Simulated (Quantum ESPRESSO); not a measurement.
# Angle-resolved view of monolayer AsP, part 10 of 10

Wanted: the bands by layer, the work function or ionisation potential, and valence spectra of monolayer AsP.

Quantum ESPRESSO 7.5; DFT, PBEsol, plane waves, ultrasoft GBRV pseudopotentials, scalar-relativistic (the session's first sound run).

So far, work function, upper face (eV): step 5 (planar potential and vacuum level) 4.08; step 9 (with spin–orbit coupling: planar potential) 4.09.

## 12. Maps in the surface zone

The bands are solved at chosen points on the fixed potential, and their plane-wave coefficients give each state's share by layer.

Contents of bands.in:

```
&control
  calculation = 'bands'
  prefix = 'pes'
  outdir = './tmp'
  pseudo_dir = './pp'
  verbosity = 'high'
/
&system
  ibrav = 0
  nat = 4
  ntyp = 2
  ecutwfc = 40.0
  ecutrho = 200.0
  occupations = 'smearing'
  nbnd = 18
  smearing = 'fd'
  degauss = 0.00147
/
&electrons
  conv_thr = 2.4e-08
  mixing_beta = 0.3
  electron_maxstep = 120
  mixing_mode = 'local-TF'
  diago_full_acc = .true.
/
ATOMIC_SPECIES
As 74.9216 as_pbesol_v1.uspp.F.UPF
P 30.9738 p_pbesol_v1.5.uspp.F.UPF
CELL_PARAMETERS angstrom
 3.533774660 0.000000000 0.000000000
 0.000000000 4.118284280 0.000000000
 0.000000000 0.000000000 17.386144490
ATOMIC_POSITIONS crystal
As 0.000000000 0.381617400 0.570269050
P 0.500000000 -0.002217680 0.562076740
P 0.500000000 0.905122520 0.437923330
As 0.000000000 0.521287880 0.429730890
K_POINTS crystal
169
 0.37627880 0.27311120 0.00000000 1
 0.42825550 0.27311120 0.00000000 1
 0.48023230 0.27311120 0.00000000 1
 -0.46779090 0.27311120 0.00000000 1
 -0.41581420 0.27311120 0.00000000 1
 -0.36383740 0.27311120 0.00000000 1
 ! [... 161 more points ...]
 -0.05197680 0.00000000 0.00000000 1
 0.00000000 0.00000000 0.00000000 1
```

Started as:

```
$ OMP_NUM_THREADS=1 mpirun -n 4 pw.x -nk 4 -in bands.in > bands.out
```

Output:

```text
[banner, memory and clock lines left out]
Program PWSCF v.7.5 starts

          URL

     Atomic positions and unit cell read from directory:
     ./tmp/pes.save/

     Message from routine setup:
     using ibrav=0 with symmetry is DISCOURAGED, use correct ibrav instead

     G-vector sticks info

     bravais-lattice index     =            0
     lattice parameter (alat)  =       6.6779  a.u.
     unit-cell volume          =    1707.4778 (a.u.)^3
     number of atoms/cell      =            4
     number of atomic types    =            2
     number of electrons       =        20.00
     number of Kohn-Sham states=           18
     kinetic-energy cutoff     =      40.0000  Ry
     charge density cutoff     =     200.0000  Ry
     Exchange-correlation= SLA  PW   PSX  PSC
                           (   1   4  10   8   0   0   0)

     celldm(1)=   6.677866  celldm(2)=   0.000000  celldm(3)=   0.000000
     celldm(4)=   0.000000  celldm(5)=   0.000000  celldm(6)=   0.000000

     crystal axes: (cart. coord. in units of alat)
               a(1) = (   1.000000   0.000000   0.000000 )
               a(2) = (   0.000000   1.165407   0.000000 )
               a(3) = (   0.000000   0.000000   4.919992 )

     reciprocal axes: (cart. coord. in units 2 pi/alat)
               b(1) = (  1.000000  0.000000  0.000000 )
               b(2) = (  0.000000  0.858070  0.000000 )
               b(3) = (  0.000000  0.000000  0.203252 )

     PseudoPot. # 1 for As read from file:
     ./pp/as_pbesol_v1.uspp.F.UPF
     Pseudo is Ultrasoft + core correction, Zval =  5.0
     Generated by new atomic code, or converted to UPF format
     Using radial grid of  875 points,  6 beta functions with:
                l(1) =   0
                l(2) =   0
                l(3) =   1
                l(4) =   1
                l(5) =   2
                l(6) =   2
     Q(r) pseudized with  8 coefficients,  rinner =    1.300   1.300   1.300
                                                       1.300   1.300

     PseudoPot. # 2 for P  read from file:
     ./pp/p_pbesol_v1.5.uspp.F.UPF
     Pseudo is Ultrasoft + core correction, Zval =  5.0
     Generated by new atomic code, or converted to UPF format
     Using radial grid of  903 points,  6 beta functions with:
                l(1) =   0
                l(2) =   0
                l(3) =   1
                l(4) =   1
                l(5) =   2
                l(6) =   2
     Q(r) pseudized with  8 coefficients,  rinner =    1.300   1.300   1.300
                                                       1.300   1.300

     atomic species   valence    mass     pseudopotential
     As                5.00    74.92160     As( 1.00)
     P                 5.00    30.97380     P ( 1.00)

      2 Sym. Ops. (no inversion) found

                                    s                        frac. trans.

      isym =  1     identity

 cryst.   s( 1) = (     1          0          0      )
                  (     0          1          0      )
                  (     0          0          1      )

 cart.    s( 1) = (  1.0000000  0.0000000  0.0000000 )
                  (  0.0000000  1.0000000  0.0000000 )
                  (  0.0000000  0.0000000  1.0000000 )

      isym =  2     inv. 180 deg rotation - cart. axis [1,0,0]

 cryst.   s( 2) = (    -1          0          0      )
                  (     0          1          0      )
                  (     0          0          1      )

 cart.    s( 2) = ( -1.0000000  0.0000000  0.0000000 )
                  (  0.0000000  1.0000000  0.0000000 )
                  (  0.0000000  0.0000000  1.0000000 )

   Cartesian axes

     site n.     atom                  positions (alat units)
         1        As     tau(   1) = (   0.0000000   0.4447394   2.8057194  )
         2        P      tau(   2) = (   0.5000000  -0.0025845   2.7654133  )
         3        P      tau(   3) = (   0.5000000   1.0548358   2.1545795  )
         4        As     tau(   4) = (   0.0000000   0.6075123   2.1142727  )

   Crystallographic axes

     site n.     atom                  positions (cryst. coord.)
         1        As     tau(   1) = (  0.0000000  0.3816174  0.5702690  )
         2        P      tau(   2) = (  0.5000000 -0.0022177  0.5620767  )
         3        P      tau(   3) = (  0.5000000  0.9051225  0.4379233  )
         4        As     tau(   4) = (  0.0000000  0.5212879  0.4297309  )

     number of k points=   169  Fermi-Dirac smearing, width (Ry)=  0.0015
                       cart. coord. in units 2pi/alat
        k(    1) = (   0.3762788   0.2343484   0.0000000), wk =   0.0118343
        k(    2) = (   0.4282555   0.2343484   0.0000000), wk =   0.0118343
        k(    3) = (   0.4802323   0.2343484   0.0000000), wk =   0.0118343
        k(    4) = (  -0.4677909   0.2343484   0.0000000), wk =   0.0118343
        k(    5) = (  -0.4158142   0.2343484   0.0000000), wk =   0.0118343
        k(    6) = (  -0.3638374   0.2343484   0.0000000), wk =   0.0118343
        k(    7) = (  -0.3118606   0.2343484   0.0000000), wk =   0.0118343
        k(    8) = (  -0.2598838   0.2343484   0.0000000), wk =   0.0118343
        k(    9) = (  -0.2079071   0.2343484   0.0000000), wk =   0.0118343
        k(   10) = (  -0.1559303   0.2343484   0.0000000), wk =   0.0118343
        k(   11) = (  -0.1039535   0.2343484   0.0000000), wk =   0.0118343
        k(   12) = (  -0.0519768   0.2343484   0.0000000), wk =   0.0118343
        k(   13) = (   0.0000000   0.2343484   0.0000000), wk =   0.0118343
        k(   14) = (   0.3762788   0.2863251   0.0000000), wk =   0.0118343
        k(   15) = (   0.4282555   0.2863251   0.0000000), wk =   0.0118343
        k(   16) = (   0.4802323   0.2863251   0.0000000), wk =   0.0118343
[...]
cryst. coord.
[...]
k(  162) = (  -0.3638374   0.0000000   0.0000000), wk =   0.0118343
        k(  163) = (  -0.3118606   0.0000000   0.0000000), wk =   0.0118343
        k(  164) = (  -0.2598838   0.0000000   0.0000000), wk =   0.0118343
        k(  165) = (  -0.2079071   0.0000000   0.0000000), wk =   0.0118343
        k(  166) = (  -0.1559303   0.0000000   0.0000000), wk =   0.0118343
        k(  167) = (  -0.1039535   0.0000000   0.0000000), wk =   0.0118343
        k(  168) = (  -0.0519768   0.0000000   0.0000000), wk =   0.0118343
        k(  169) = (   0.0000000   0.0000000   0.0000000), wk =   0.0118343

     Dense  grid:    81511 G-vectors     FFT dimensions: (  32,  36, 150)

     Smooth grid:    58393 G-vectors     FFT dimensions: (  27,  32, 135)

     Dynamical RAM for                 wfc:       2.00 MB

     Dynamical RAM for     wfc (w. buffer):       2.00 MB

[...]
-2.8895  -2.5072   1.4970   1.8799   2.2663   2.7386   4.0125   4.3028
     4.7585   5.3326

          k =-0.4158 0.2343 0.0000 (  7296 PWs)   bands (ev):

   -13.5983 -12.4046 -10.9992  -9.4273  -6.5412  -5.3072  -5.1526  -3.8723
    -3.1499  -2.2041   1.1569   1.7085   2.5686   3.0303   3.6577   4.2402
     5.1419   5.4828

          k =-0.3638 0.2343 0.0000 (  7275 PWs)   bands (ev):

   -13.9703 -12.2983 -11.0527  -8.9709  -6.7252  -5.3927  -4.8812  -3.4964
    -3.2630  -1.9380   0.8821   1.4606   2.8285   3.2166   3.4857   4.3045
     5.1720   5.7057

          k =-0.3119 0.2343 0.0000 (  7278 PWs)   bands (ev):

   -14.3061 -12.4192 -10.9054  -8.5512  -6.7599  -5.4837  -4.6115  -3.2879
    -3.0258  -1.7374   0.7259   1.2501   2.6273   3.4849   3.5480   4.5228
     4.8616   5.7573

          k =-0.2599 0.2343 0.0000 (  7285 PWs)   bands (ev):

   -14.5981 -12.6288 -10.7128  -8.2447  -6.6147  -5.4043  -4.5259  -2.9246
    -2.7572  -1.6287   0.7427   1.0786   2.2884   3.5789   3.7842   4.5269
     4.6178   5.2504

          k =-0.2079 0.2343 0.0000 (  7299 PWs)   bands (ev):

[...]
4.3081   4.6391

          k =-0.1559 0.2343 0.0000 (  7303 PWs)   bands (ev):

[...]
4.0897   4.5662

          k =-0.1040 0.2343 0.0000 (  7299 PWs)   bands (ev):

[...]
3.9923   4.5295

          k =-0.0520 0.2343 0.0000 (  7310 PWs)   bands (ev):

[...]
3.9647   4.4781

          k = 0.0000 0.2343 0.0000 (  7308 PWs)   bands (ev):

[...]
3.9578   4.4545

          k = 0.3763 0.2863 0.0000 (  7287 PWs)   bands (ev):

[...]
5.2771   6.0367

          k = 0.4283 0.2863 0.0000 (  7288 PWs)   bands (ev):

[...]
k = 0.4802 0.2863 0.0000 (  7306 PWs)   bands (ev):

[...]
k =-0.4678 0.2863 0.0000 (  7301 PWs)   bands (ev):

[...]
k =-0.4158 0.2863 0.0000 (  7289 PWs)   bands (ev):

[...]
k =-0.3638 0.2863 0.0000 (  7293 PWs)   bands (ev):

[...]
k =-0.3119 0.2863 0.0000 (  7302 PWs)   bands (ev):

[...]
k =-0.2599 0.2863 0.0000 (  7302 PWs)   bands (ev):

[...]
k =-0.2079 0.2863 0.0000 (  7314 PWs)   bands (ev):

[...]
k =-0.1559 0.2863 0.0000 (  7306 PWs)   bands (ev):

[...]
k = 0.0000 0.2863 0.0000 (  7302 PWs)   bands (ev):

[...]
k = 0.3763 0.3383 0.0000 (  7293 PWs)   bands (ev):

[...]
k = 0.4283 0.3383 0.0000 (  7298 PWs)   bands (ev):

[...]
k = 0.4802 0.3383 0.0000 (  7304 PWs)   bands (ev):

[...]
k = 0.0000 0.3383 0.0000 (  7294 PWs)   bands (ev):

[...]
k = 0.3763 0.3903 0.0000 (  7307 PWs)   bands (ev):

[...]
k = 0.4283 0.3903 0.0000 (  7328 PWs)   bands (ev):

[...]
k = 0.4802 0.3903 0.0000 (  7322 PWs)   bands (ev):

[...]
k =-0.4158 0.3903 0.0000 (  7320 PWs)   bands (ev):

[...]
k =-0.3638 0.3903 0.0000 (  7305 PWs)   bands (ev):

[...]
k =-0.3119 0.3903 0.0000 (  7308 PWs)   bands (ev):

[...]
k =-0.2599 0.3903 0.0000 (  7317 PWs)   bands (ev):

[...]
k =-0.2079 0.3903 0.0000 (  7306 PWs)   bands (ev):

[...]
k =-0.1559 0.3903 0.0000 (  7303 PWs)   bands (ev):

[...]
k =-0.1040 0.3903 0.0000 (  7287 PWs)   bands (ev):

[...]
k =-0.0520 0.3903 0.0000 (  7290 PWs)   bands (ev):

[...]
k = 0.0000 0.3903 0.0000 (  7284 PWs)   bands (ev):

[...]
k = 0.3763-0.4158 0.0000 (  7310 PWs)   bands (ev):

[...]
k = 0.4283-0.4158 0.0000 (  7322 PWs)   bands (ev):

[...]
k = 0.4802-0.4158 0.0000 (  7328 PWs)   bands (ev):

[...]
k =-0.4678-0.4158 0.0000 (  7324 PWs)   bands (ev):

[...]
k =-0.4158-0.4158 0.0000 (  7322 PWs)   bands (ev):

[...]
k =-0.3638-0.4158 0.0000 (  7308 PWs)   bands (ev):

[...]
k =-0.3119-0.4158 0.0000 (  7324 PWs)   bands (ev):

[...]
k =-0.2599-0.4158 0.0000 (  7295 PWs)   bands (ev):

[...]
k =-0.2079-0.4158 0.0000 (  7307 PWs)   bands (ev):

[...]
k =-0.1559-0.4158 0.0000 (  7310 PWs)   bands (ev):

[...]
k =-0.1040-0.4158 0.0000 (  7292 PWs)   bands (ev):

[...]
k =-0.0520-0.4158 0.0000 (  7285 PWs)   bands (ev):

[...]
k = 0.0000-0.4158 0.0000 (  7274 PWs)   bands (ev):

[...]
k = 0.3763-0.3638 0.0000 (  7307 PWs)   bands (ev):

[...]
k = 0.4283-0.3638 0.0000 (  7310 PWs)   bands (ev):

[...]
k = 0.4802-0.3638 0.0000 (  7320 PWs)   bands (ev):

[...]
k =-0.4678-0.3638 0.0000 (  7320 PWs)   bands (ev):

[...]
k =-0.4158-0.3638 0.0000 (  7308 PWs)   bands (ev):

[...]
k =-0.3638-0.3638 0.0000 (  7303 PWs)   bands (ev):

[...]
k =-0.3119-0.3638 0.0000 (  7305 PWs)   bands (ev):

[...]
k =-0.2599-0.3638 0.0000 (  7309 PWs)   bands (ev):

[...]
k =-0.2079-0.3638 0.0000 (  7301 PWs)   bands (ev):

[...]
k =-0.1559-0.3638 0.0000 (  7305 PWs)   bands (ev):

[...]
k = 0.0000-0.3638 0.0000 (  7282 PWs)   bands (ev):

[...]
k = 0.3763-0.3119 0.0000 (  7283 PWs)   bands (ev):

[...]
k = 0.4283-0.3119 0.0000 (  7294 PWs)   bands (ev):

[...]
k = 0.4802-0.3119 0.0000 (  7291 PWs)   bands (ev):

[...]
k =-0.3638-0.3119 0.0000 (  7287 PWs)   bands (ev):

[...]
k =-0.3119-0.3119 0.0000 (  7303 PWs)   bands (ev):

[...]
k =-0.2599-0.3119 0.0000 (  7304 PWs)   bands (ev):

[...]
k =-0.2079-0.3119 0.0000 (  7316 PWs)   bands (ev):

[...]
4.7382   4.8875

          k =-0.1559-0.3119 0.0000 (  7318 PWs)   bands (ev):

[...]
4.5121   4.9665

          k =-0.1040-0.3119 0.0000 (  7306 PWs)   bands (ev):

[...]
4.3746   5.0215

          k =-0.0520-0.3119 0.0000 (  7297 PWs)   bands (ev):

[...]
4.2872   4.9983

          k = 0.0000-0.3119 0.0000 (  7292 PWs)   bands (ev):

   -14.9110 -13.5293 -10.5196  -8.8376  -4.9377  -3.7050  -3.2189  -2.5860
    -2.4741  -0.2570   0.2116   0.9087   1.3383   2.1054   2.4148   3.2143
     4.2574   4.9830

          k = 0.3763-0.2599 0.0000 (  7283 PWs)   bands (ev):

   -13.7896 -12.3662 -10.9553  -9.1292  -6.8062  -5.5132  -5.1009  -3.7034
    -3.2703  -2.1003   1.1110   1.7670   2.8661   3.3024   3.8684   4.4256
     5.2618   5.9107

          k = 0.4283-0.2599 0.0000 (  7291 PWs)   bands (ev):

   -13.4218 -12.4715 -10.8963  -9.5489  -6.6095  -5.5732  -5.2489  -4.1399
    -3.0941  -2.3404   1.3575   2.0233   2.5699   3.2002   4.1467   4.3060
     5.1435   5.7028

          k = 0.4802-0.2599 0.0000 (  7303 PWs)   bands (ev):

   -13.0483 -12.7528 -10.7370  -9.8614  -6.3005  -5.9940  -4.9434  -4.5541
    -2.8422  -2.6043   1.6067   2.0187   2.5897   2.9224   4.3521   4.4056
     4.9254   5.4777

          k =-0.4678-0.2599 0.0000 (  7297 PWs)   bands (ev):

[... further rows ...]
```

The job ended after 3.1 min (4 MPI ranks of Arm Neoverse V2, shared host; 12 min of CPU time).

A(k, E = -0.30 eV), top over kx and ky. Zero: Fermi level; centre [0, 0, 0]; axes [1, 0, 0], [0, 1, 0].

Values in eV⁻¹, 12 rows by 16 columns, each cell a mean:
```
0.004 0.003 0.003 0.005 0.008 0.010 0.021 0.102 0.102 0.021 0.010 0.008 0.005 0.003 0.003 0.004
0.003 0.003 0.003 0.003 0.003 0.006 0.025 0.110 0.110 0.025 0.006 0.003 0.003 0.003 0.003 0.003
0.003 0.003 0.003 0.003 0.003 0.005 0.026 0.126 0.126 0.026 0.005 0.003 0.003 0.003 0.003 0.003
0.004 0.003 0.003 0.005 0.007 0.010 0.020 0.177 0.177 0.020 0.010 0.007 0.005 0.003 0.003 0.004
0.007 0.005 0.005 0.009 0.013 0.017 0.024 0.029 0.029 0.024 0.017 0.013 0.009 0.005 0.005 0.007
0.010 0.009 0.009 0.011 0.016 0.035 0.084 0.194 0.194 0.084 0.035 0.016 0.011 0.009 0.009 0.010
0.010 0.009 0.009 0.011 0.016 0.035 0.084 0.194 0.194 0.084 0.035 0.016 0.011 0.009 0.009 0.010
0.007 0.005 0.005 0.009 0.013 0.017 0.024 0.029 0.029 0.024 0.017 0.013 0.009 0.005 0.005 0.007
0.004 0.003 0.003 0.005 0.007 0.010 0.020 0.177 0.177 0.020 0.010 0.007 0.005 0.003 0.003 0.004
0.003 0.003 0.003 0.003 0.003 0.005 0.026 0.126 0.126 0.026 0.005 0.003 0.003 0.003 0.003 0.003
0.003 0.003 0.003 0.003 0.003 0.006 0.025 0.110 0.110 0.025 0.006 0.003 0.003 0.003 0.003 0.003
0.004 0.003 0.003 0.005 0.008 0.010 0.021 0.102 0.102 0.021 0.010 0.008 0.005 0.003 0.003 0.004
```
Columns: kx (Å⁻¹) from -1.11 to 1.11; rows upwards: ky (Å⁻¹) from -1.11 to 1.11.

A(k, E = -0.80 eV), top over kx and ky. Zero: Fermi level; centre [0, 0, 0]; axes [1, 0, 0], [0, 1, 0].

Values in eV⁻¹, 12 rows by 16 columns, each cell a mean:
```
0.008 0.005 0.006 0.009 0.017 0.031 0.115 0.033 0.033 0.115 0.031 0.017 0.009 0.006 0.005 0.008
0.005 0.006 0.006 0.005 0.005 0.024 0.111 0.033 0.033 0.111 0.024 0.005 0.005 0.006 0.006 0.005
0.005 0.006 0.006 0.005 0.005 0.023 0.117 0.050 0.050 0.117 0.023 0.005 0.005 0.006 0.006 0.005
0.008 0.005 0.006 0.009 0.016 0.031 0.121 0.057 0.057 0.121 0.031 0.016 0.009 0.006 0.005 0.008
0.012 0.007 0.008 0.015 0.031 0.065 0.160 0.161 0.161 0.160 0.065 0.031 0.015 0.008 0.007 0.012
0.012 0.009 0.009 0.014 0.032 0.210 0.286 0.160 0.160 0.286 0.210 0.032 0.014 0.009 0.009 0.012
0.012 0.009 0.009 0.014 0.032 0.210 0.286 0.160 0.160 0.286 0.210 0.032 0.014 0.009 0.009 0.012
0.012 0.007 0.008 0.015 0.031 0.065 0.160 0.161 0.161 0.160 0.065 0.031 0.015 0.008 0.007 0.012
0.008 0.005 0.006 0.009 0.016 0.031 0.121 0.057 0.057 0.121 0.031 0.016 0.009 0.006 0.005 0.008
0.005 0.006 0.006 0.005 0.005 0.023 0.117 0.050 0.050 0.117 0.023 0.005 0.005 0.006 0.006 0.005
0.005 0.006 0.006 0.005 0.005 0.024 0.111 0.033 0.033 0.111 0.024 0.005 0.005 0.006 0.006 0.005
0.008 0.005 0.006 0.009 0.017 0.031 0.115 0.033 0.033 0.115 0.031 0.017 0.009 0.006 0.005 0.008
```
Columns: kx (Å⁻¹) from -1.11 to 1.11; rows upwards: ky (Å⁻¹) from -1.11 to 1.11.

In the map at -0.30 eV the intensity peaks 0.00 Å⁻¹ from the map's centre (the map runs past the first zone), and 3 % of the points pass 30 % of that peak; the grid step of 0.09 Å⁻¹ is coarse against sharp contours.

## 13. Results

- work function: 4.08 eV

What this shows: The Fermi level of monolayer AsP lies 4.08 eV below the vacuum. At 21.2 eV the valence spectrum has its highest listed peaks within 10.8 eV at 1.4 eV (As 4p), 2.4 eV (As 4p) and 4.8 eV (As 4p). At 1486.7 eV the valence spectrum has its highest listed peaks within 15.4 eV at 2.4 eV (As 4p), 3.4 eV (As 4p), 5.0 eV (As 4p), 10.1 eV (As 4s) and 12.6 eV (As 4s). The shell named is the one with most of the intensity, cross sections included, not always the one with most states there. In the main run, from 1486.7 eV towards hard X-rays the As 4s share grows by 29 points, as its cross section falls more slowly with photon energy than those of the shells it gains on. The structure comes from a computed Materials Project entry, not from a measurement. Small or evenly spaced maxima in the DOS and spectra can be ripples of the k-mesh.

[Logs are printed without paths, hosts, clocks, repeated set-up lines and the standing remarks that a program may print on its own settings, such as how far it seeks lower states.]

[Hosts, paths, dates, database ids (printed as entryN), source tags and the programs' standing remarks are cut or masked in the printed files.]

[Maps of the electrostatic potential energy from the unnamed code leave out the sawtooth potential of an applied field or a dipole correction, so their vacuum need not be flat; work functions include it.]
